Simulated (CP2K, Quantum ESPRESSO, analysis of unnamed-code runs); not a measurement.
# CdS (F-43m):Cd_i (4-fold void), a ladder of methods on one cell (CP2K)

We place the charge-transition levels of Cd_i (4-fold void) in CdS (F-43m) with atom-centred orbitals, then repeat the energies at other levels of method to see what holds. Model: a cell of 64 host atoms with 1 Cd put in.

Method: CP2K Gaussian and plane waves DFT, PBEsol, SR-DZVP basis, GTH potentials; charged supercells in a uniform background, point-charge correction with alignment at far sites; energies and band edges count from a defect-free reference that was run again at each level, in CP2K 2026.2.

### Step 1. Set-up

The cell holds 65 atoms: 33 Cd and 32 S. Its edges and angles: a = 11.772 Å, b = 11.772 Å, c = 11.772 Å, α = 90.0°, β = 90.0°, γ = 90.0°. It derives from CdS (space group F-43m). Nearest the centre at fractional (0.625, 0.876, 0.625): Cd65 at 0.00 Å, Cd41 at 2.55 Å, Cd43 at 2.55 Å, Cd60 at 2.55 Å, Cd58 at 2.55 Å, S45 at 2.94 Å, S64 at 2.94 Å, S32 at 2.94 Å.

Screening for the image-charge correction: ε∞ = 7.56, ε0 = 11.23, from a response run on this crystal (DFPT, PBEsol, Quantum ESPRESSO) at that run's own cell.

The cell's shortest repeat is 11.8 Å.

The lattice is that of the generated start and is not relaxed at this level, so the cell is under some stress. The defect cells started from host positions that belonged to a slightly different cell and were relaxed from there (far atoms can keep part of that offset, which is not corrected); the defect-free reference was therefore run again, with its atoms relaxed in this cell from the symmetric sites after random displacements of about 0.02 Å, and all energies, band edges, site potentials and the largest displacements by state count from it. The distances above are those of the first positions.

### Step 2. Band edges

Levels are counted from the valence top, which comes from the defect-free supercell, zone centre alone; the energy of the host comes from the defect-free supercell at the defects' own k-points, so that the host's part of the sampling error cancels.

The reference run again (same program, basis, grids and k-point as the defect cells; input and log not shown here) gives a total energy of -48945.732 eV, 0.005 eV below the mismatched cell, a highest filled level at 3.016 eV and a lowest empty one at 3.898 eV on its own zero.

The gap at this level is 0.88 eV.

Test of the sampling: at the zone centre alone the host's energy lies 20 meV an atom above its value on a dense mesh of the primitive cell, both taken in plane waves, a warning that formation energies at this sampling may be off by tenths of an eV.

### Step 3. Relaxing each charge state

Each state starts from the atoms near the defect displaced at random, so that no symmetry of the ideal site is imposed. An odd electron count needs spin polarisation, and the total moment is held fixed to keep the state apart from its neighbours in spin. Charge +1 is shown in full.

File defect.inp:

```
&GLOBAL
  PROJECT defect
  RUN_TYPE GEO_OPT
  PRINT_LEVEL LOW
&END GLOBAL
&FORCE_EVAL
  METHOD QS
  &DFT
    BASIS_SET_FILE_NAME BASIS_MOLOPT
    POTENTIAL_FILE_NAME GTH_POTENTIALS
    UKS T
    MULTIPLICITY 2
    CHARGE 1
    &MGRID
      CUTOFF 500
      REL_CUTOFF 45
      NGRIDS 5
    &END MGRID
    &QS
      METHOD GPW
      EPS_DEFAULT 1.0E-10
      EXTRAPOLATION USE_PREV_P
    &END QS
    &SCF
      SCF_GUESS ATOMIC
      EPS_SCF 1.0E-5
      MAX_SCF 150
      ADDED_MOS 16 16
      CHOLESKY OFF
      EPS_EIGVAL 1.0E-7
      &DIAGONALIZATION ON
        ALGORITHM STANDARD
      &END DIAGONALIZATION
      &MIXING ON
        METHOD BROYDEN_MIXING
        ALPHA 0.2
        BETA 1.5
        NBUFFER 8
      &END MIXING
      &SMEAR ON
        METHOD FERMI_DIRAC
        ELECTRONIC_TEMPERATURE [K] 116.045
        FIXED_MAGNETIC_MOMENT 1
      &END SMEAR
    &END SCF
    &XC
      &XC_FUNCTIONAL
        &GGA_X_PBE_SOL
        &END GGA_X_PBE_SOL
        &GGA_C_PBE_SOL
        &END GGA_C_PBE_SOL
      &END XC_FUNCTIONAL
    &END XC
    &PRINT
      &KPOINTS ON
      &END KPOINTS
      &MULLIKEN ON
        &EACH
          QS_SCF 0
          GEO_OPT 0
          CELL_OPT 0
          MD 0
        &END EACH
        ADD_LAST NUMERIC
      &END MULLIKEN
      &MO ON
        ENERGIES T
        OCCUPATION_NUMBERS T
        &EACH
          QS_SCF 0
          GEO_OPT 0
          CELL_OPT 0
          MD 0
        &END EACH
        ADD_LAST NUMERIC
      &END MO
      &E_DENSITY_CUBE ON
        STRIDE 2 2 2
        &EACH
          QS_SCF 0
          GEO_OPT 0
          CELL_OPT 0
          MD 0
        &END EACH
        ADD_LAST NUMERIC
      &END E_DENSITY_CUBE
      &V_HARTREE_CUBE ON
        STRIDE 2 2 2
        &EACH
          QS_SCF 0
          GEO_OPT 0
          CELL_OPT 0
          MD 0
        &END EACH
        ADD_LAST NUMERIC
      &END V_HARTREE_CUBE
    &END PRINT
  &END DFT
  &SUBSYS
    &CELL
      A 11.7718140000 0.0000000000 0.0000000000
      B 0.0000000000 11.7718140000 0.0000000000
      C 0.0000000000 0.0000000000 11.7718140000
      PERIODIC XYZ
    &END CELL
    &COORD
      Cd  0.0170386094 -0.0000553594 0.0033688281
      Cd  0.0159306094 2.9418246406 2.9519888281
      Cd  2.9490576094 0.0029946406 2.9520668281
      Cd  2.9385516094 2.9428196406 -0.0002821719
      S   1.4818446094 1.4722856406 1.4780948281
      S   1.4756186094 4.4191376406 4.4227648281
      S   4.4110796094 1.4808016406 4.4206898281
      S   4.4075916094 4.4101186406 1.4733248281
      Cd  0.0034936094 -0.0016043594 5.8841288281
      Cd  -0.0009293906 2.9453896406 8.8221218281
      Cd  2.9380796094 0.0012726406 8.8156188281
      Cd  2.9451706094 2.9517056406 5.8938088281
      S   1.4703356094 1.4749216406 7.3530398281
      S   1.4741496094 4.4160136406 10.2893078281
      S   4.4056876094 1.4710756406 10.2902298281
      S   4.4209286094 4.4192296406 7.3585308281
      Cd  0.0056866094 5.8823746406 0.0027488281
      Cd  0.0036256094 8.8252956406 2.9435448281
      Cd  2.9379986094 5.8822596406 2.9412558281
      Cd  2.9513616094 8.8255696406 0.0119928281
      S   1.4726646094 7.3555346406 1.4726298281
      S   1.4763896094 10.2907326406 4.4145468281
      S   4.4154016094 7.3517286406 4.4060908281
      S   4.4174306094 10.2980686406 1.4790998281
      Cd  -0.0030573906 5.8860566406 5.8907338281
      Cd  0.0066646094 8.8198306406 8.8290878281
      Cd  2.9487526094 5.8914336406 8.8256368281
      Cd  2.9481716094 8.8179896406 5.8811978281
      S   1.4740016094 7.3538996406 7.3533198281
      S   1.4813216094 10.2899376406 10.2953098281
      S   4.4181786094 7.3560106406 10.2997988281
      S   4.4432314300 10.2591741442 7.3701670323
      Cd  5.8793426094 0.0112146406 0.0054508281
      Cd  5.8803026094 2.9502016406 2.9498348281
      Cd  8.8245796094 0.0103806406 2.9373688281
      Cd  8.8326376094 2.9472176406 0.0058268281
      S   7.3504986094 1.4840366406 1.4732228281
      S   7.3560676094 4.4196756406 4.4132868281
      S   10.2955406094 1.4740116406 4.4146628281
      S   10.3055666094 4.4092456406 1.4788958281
      Cd  5.8628760276 0.0011667189 5.8388204111
      Cd  5.8844376094 2.9414406406 8.8295858281
      Cd  8.8482872938 -0.0388352098 8.8423272315
      Cd  8.8205026094 2.9434286406 5.8831748281
      S   7.3917034089 1.4485838984 7.3849106774
      S   7.3539436094 4.4134006406 10.2993518281
      S   10.3015336094 1.4719296406 10.2993488281
      S   10.2867976094 4.4158506406 7.3565538281
      Cd  5.8823486094 5.8827046406 0.0100138281
      Cd  5.8892876094 8.8229056406 2.9400098281
      Cd  8.8317116094 5.8814056406 2.9422748281
      Cd  8.8267836094 8.8258456406 0.0046088281
      S   7.3597186094 7.3520966406 1.4736658281
      S   7.3383035498 10.2666842302 4.3739807170
      S   10.2948496094 7.3556816406 4.4144598281
      S   10.2981536094 10.2972236406 1.4725718281
      Cd  5.8863076094 5.8916206406 5.8836118281
      Cd  5.8694476424 8.8463278240 8.8724349785
      Cd  8.8141806094 5.8866656406 8.8254128281
      Cd  8.7782943132 8.8296993304 5.8862421599
      S   7.3270226861 7.3431253511 7.3150794368
      S   7.3545559033 10.2889281677 10.3493592220
      S   10.2930226094 7.3501946406 10.2951738281
      S   10.2735503574 10.3136732066 7.3984720056
      Cd  7.3519770337 10.2712644368 7.3200253425
    &END COORD
    &KIND Cd
      BASIS_SET DZVP-MOLOPT-SR-GTH-q12
      POTENTIAL GTH-PBE-q12
    &END KIND
    &KIND S
      BASIS_SET DZVP-MOLOPT-SR-GTH-q6
      POTENTIAL GTH-PBE-q6
    &END KIND
    &PRINT
      &ATOMIC_COORDINATES ON
      &END ATOMIC_COORDINATES
      &CELL ON
      &END CELL
    &END PRINT
  &END SUBSYS
  &PRINT
    &FORCES ON
    &END FORCES
  &END PRINT
&END FORCE_EVAL
&MOTION
  &GEO_OPT
    OPTIMIZER BFGS
    MAX_ITER 80
    MAX_FORCE [eV*angstrom^-1] 0.04
    RMS_FORCE [eV*angstrom^-1] 0.04
    MAX_DR 5.0E-2
    RMS_DR 3.0E-2
  &END GEO_OPT
  &PRINT
    &TRAJECTORY ON
    &END TRAJECTORY
    &CELL ON
    &END CELL
    &FORCES ON
    &END FORCES
    &RESTART OFF
    &END RESTART
    &RESTART_HISTORY OFF
    &END RESTART_HISTORY
  &END PRINT
&END MOTION
```

Command:

```
$ OMP_NUM_THREADS=1 cp2k.psmp -i defect.inp -o defect.out
```

Numbers of over 12 decimals in the logs are rounded to 6 here.

The log of the run:

```text
CP2K| version string:                                       CP2K version 2026.2
 CP2K| Input file name                                                defect.inp

[...]
GLOBAL| Basis set file name                                        BASIS_MOLOPT
 GLOBAL| Potential file name                                      GTH_POTENTIALS
[...]
GLOBAL| Project name                                                     defect
 GLOBAL| Run type                                                        GEO_OPT
[...]
GLOBAL| Total number of message passing processes                             1
 GLOBAL| Number of threads for this process                                    1
[...]
CELL| Volume [angstrom^3]:                                          1631.286245
 CELL| Vector a [angstrom]:      11.772     0.000     0.000   |a| =    11.771814
 CELL| Vector b [angstrom]:       0.000    11.772     0.000   |b| =    11.771814
 CELL| Vector c [angstrom]:       0.000     0.000    11.772   |c| =    11.771814
 CELL| Angle (b,c), alpha [degree]:                                    90.000000
 CELL| Angle (a,c), beta  [degree]:                                    90.000000
 CELL| Angle (a,b), gamma [degree]:                                    90.000000
 CELL| Numerically orthorhombic:                                             YES
 CELL| Periodicity                                                           XYZ

[...]
TOTAL NUMBERS AND MAXIMUM NUMBERS

  Total number of            - Atomic kinds:                                   2
                             - Atoms:                                         65
                             - Shell sets:                                    65
                             - Shells:                                       391
                             - Primitive Cartesian functions:                293
                             - Cartesian basis functions:                   1438
                             - Spherical basis functions:                   1241

  Maximum angular momentum of- Orbital basis functions:                        3
                             - Local part of the GTH pseudopotential:          0
                             - Non-local part of the GTH pseudopotential:      4

 MODULE QUICKSTEP: ATOMIC COORDINATES IN ANGSTROM

   Atom Kind Element         X             Y             Z       Z(eff)     Mass
[... as in the input ...]

 SCF PARAMETERS         Density guess:                                    ATOMIC
                        --------------------------------------------------------
                        max_scf:                                             150
                        max_scf_history:                                       0
                        max_diis:                                              4
                        --------------------------------------------------------
                        eps_scf:                                        1.00E-05
                        eps_scf_history:                                0.00E+00
                        eps_diis:                                       1.00E-01
                        eps_eigval:                                     1.00E-07
                        --------------------------------------------------------
                        level_shift [a.u.]:                             0.000000
                        added MOs                                        16   16
                        --------------------------------------------------------
                        Mixing method:                            BROYDEN_MIXING
                                                charge density mixing in g-space
                        --------------------------------------------------------
                        Smear method:                                FERMI_DIRAC
                        Electronic temperature [K]:                        116.0
                        Electronic temperature [a.u.]:                  3.67E-04
                        Accuracy threshold:                             1.00E-10
                        Fixed magnetic moment set to:                        1.0
                        --------------------------------------------------------
                        No outer SCF

 BFGS| Use rational function optimization for step estimation:                NO
 BFGS| Use model Hessian for initial guess:                                  YES
 BFGS| Restart Hessian:                                                       NO
 BFGS| Trust radius:                                                       0.472

[...]
***                     STARTING GEOMETRY OPTIMIZATION                      ***
 ***                                   BFGS                                  ***
[...]
Extrapolation method: initial_guess

 Spin 1

 Number of electrons:                                                        294
 Number of occupied orbitals:                                                294
 Number of molecular orbitals:                                               310

 Spin 2

 Number of electrons:                                                        293
 Number of occupied orbitals:                                                293
[...]
***                    GEOMETRY OPTIMIZATION COMPLETED                      ***
[...]
write_final_structure: Optimization converged, writing XYZ file gladly:
  defect-FINAL-1_5.xyz

 write_final_structure: Optimization converged, writing CIF file gladly:
  defect-FINAL-1_5.cif

 write_final_structure: Done!

                    Reevaluating energy at the minimum

 Extrapolation method: previous_p

 Spin 1

 Number of electrons:                                                        294
 Number of occupied orbitals:                                                294
 Number of molecular orbitals:                                               310

 Spin 2

 Number of electrons:                                                        293
 Number of occupied orbitals:                                                293
 Number of molecular orbitals:                                               309

 Number of orbital functions:                                               1241
 Number of independent orbital functions:                                   1241

 SCF WAVEFUNCTION OPTIMIZATION

  Step     Update method    Convergence         Total energy    Change
  ------------------------------------------------------------------------------
     1 Broy./Diag. 0.20E+00     0.00001989     -1844.8155252684 -1.84E+03
     2 Broy./Diag. 0.20E+00     0.00000118     -1844.8154602854  6.50E-05

  *** SCF run converged in     2 steps ***

  Electronic density on regular grids:       -586.9999999969        0.0000000031
  Core density on regular grids:              587.9999999315       -0.0000000685
  Total charge density on r-space grids:        0.9999999346
  Total charge density g-space grids:           0.9999999346

  Overlap energy of the core charge distribution:               8.98629e-09
  Self energy of the core charge distribution:              -3211.044716
  Core Hamiltonian energy:                                    966.053369
  Hartree energy:                                             687.020330
  Exchange-correlation energy:                               -286.844444
  Electronic entropic energy:                                  -0.000000
  Fermi energy:                                                 0.154680

  Total energy:                                             -1844.815460
  Total energy (extrapolated to T->0):                      -1844.815460

 MO| ALPHA EIGENVALUES AND OCCUPATION NUMBERS
 MO|
 MO|  Index      Eigenvalue [a.u.]        Eigenvalue [eV]             Occupation
 [... lower levels ...]
 MO|    285               0.089304               2.430093               1.000000
 MO|    286               0.089971               2.448233               1.000000
 MO|    287               0.089978               2.448416               1.000000
 MO|    288               0.092184               2.508443               1.000000
 MO|    289               0.092206               2.509063               1.000000
 MO|    290               0.092238               2.509919               1.000000
 MO|    291               0.115078               3.131434               1.000000
 MO|    292               0.115085               3.131616               1.000000
 MO|    293               0.115180               3.134204               1.000000
 MO|    294               0.139952               3.808296               1.000000
[...]
MO| Sum:                                                             294.000000
 MO| E(Fermi):            0.179379 a.u.          4.881138 eV
 MO| Band gap:            0.050889 a.u.          1.384758 eV

 MO| BETA EIGENVALUES AND OCCUPATION NUMBERS
 MO|
 MO|  Index      Eigenvalue [a.u.]        Eigenvalue [eV]             Occupation
 [... lower levels ...]
[...]
MO|    305               0.238826               6.498789               0.000000
 MO|    306               0.244838               6.662394               0.000000
 MO|    307               0.244891               6.663828               0.000000
 MO|    308               0.258538               7.035181               0.000000
 MO|    309               0.259682               7.066297               0.000000
 MO| Sum:                                                             293.000000
 MO| E(Fermi):            0.129982 a.u.          3.536977 eV
 MO| Band gap:            0.026017 a.u.          0.707947 eV

  Integrated spin density:                                          1.0000000000
  Integrated absolute spin density:                                 1.0705686254

 The sum of alpha and beta density is written in Cube    file format to the file:

 defect-ELECTRON_DENSITY-1_5.cube

 The spin density is written in Cube    file format to the file:

 defect-SPIN_DENSITY-1_5.cube

 !-----------------------------------------------------------------------------!
                     Mulliken Population Analysis

 #  Atom  Element  Kind  Atomic population (alpha,beta) Net charge  Spin moment
       1     Cd       1         5.840806     5.812360     0.346833     0.028446
       2     Cd       1         5.832558     5.803850     0.363592     0.028708
       3     Cd       1         5.840932     5.812465     0.346603     0.028467
       4     Cd       1         5.832674     5.803987     0.363339     0.028687
       5     S        2         3.162545     3.165321    -0.327867    -0.002776
       6     S        2         3.162616     3.165410    -0.328026    -0.002794
       7     S        2         3.156221     3.158928    -0.315148    -0.002707
       8     S        2         3.162592     3.165360    -0.327952    -0.002768
       9     Cd       1         5.831427     5.796289     0.372284     0.035137
      10     Cd       1         5.840306     5.811800     0.347895     0.028506
[...]
61     S        2         3.154640     3.149366    -0.304006     0.005274
      62     S        2         3.153730     3.148273    -0.302003     0.005457
      63     S        2         3.165357     3.168107    -0.333464    -0.002751
      64     S        2         3.154122     3.148964    -0.303086     0.005159
      65     Cd       1         5.747782     5.661648     0.590569     0.086134
 # Total charge and spin      294.000000   293.000000     1.000000     1.000000

 !-----------------------------------------------------------------------------!

 ENERGY| Total FORCE_EVAL ( QS ) energy [hartree]          -1844.815460
```

Elapsed: 30 min, on 1 thread of Arm Neoverse V2, shared host; peak memory 4.6 GiB.

The steps and moves of this run count from the displaced start.

Step by step:

```tsv
step	energy less that of the first step (eV)
0	0.0000
1	-1.1969
2	-1.4346
3	-1.5637
4	-1.5853
5	-1.5961
```

The atoms that moved most (Å):

```tsv
atom	dx	dy	dz	length
Cd60	0.235	-0.201	-0.201	0.369
Cd43	0.177	0.211	0.196	0.338
Cd58	-0.173	-0.207	0.172	0.320
Cd41	-0.173	0.194	-0.162	0.306
S31	-0.127	-0.123	0.128	0.218
S7	-0.125	0.120	-0.128	0.215
S55	0.127	-0.121	-0.122	0.214
S47	0.121	0.116	0.122	0.208
```

Neighbours of Cd65 at the end:

```tsv
atom	distance (Å)
S45	2.854
S32	2.858
S61	2.867
S64	2.876
S54	2.878
Cd43	2.888
Cd41	2.888
Cd58	2.890
Cd60	2.891
S62	2.893
```

Energies on the run's own zero. States near gap, by row:

```tsv
spin	k	band	energy (eV)	filled by count
up	0	290	2.51	1
up	0	291	3.131	1
up	0	292	3.132	1
up	0	293	3.134	1
up	0	294	3.808	1
up	0	295	5.193	0
up	0	296	5.816	0
up	0	297	5.82	0
up	0	298	5.822	0
down	0	289	2.516	1
down	0	290	2.517	1
down	0	291	3.138	1
down	0	292	3.138	1
down	0	293	3.141	1
down	0	294	3.849	0
down	0	295	5.237	0
down	0	296	5.844	0
down	0	297	5.848	0
```

(Continued in part 2 of 2.)

[Logs are printed without paths, hosts, clocks, repeated set-up lines and the standing remarks that a program may print on its own settings, such as how far it seeks lower states.]

[Hosts, paths, dates, database ids (printed as entryN), source tags and the programs' standing remarks are cut or masked in the printed files.]

[For some hosts the program warned that the k-mesh of the response run may be too coarse for force constants and the static dielectric constant; such warnings are not shown here.]

[Charge tables in the logs are Mulliken or Hirshfeld populations, whose sizes and signs can differ; where basis functions stand at a vacancy, SIESTA counts their charge against the missing atom's valence.]

[In relaxation paths of CP2K, step 0 can be the structure after the first move, since the trajectory file begins there, and the last row can be the final structure solved once more.]

[This study's Quantum ESPRESSO runs used version 7.5.]
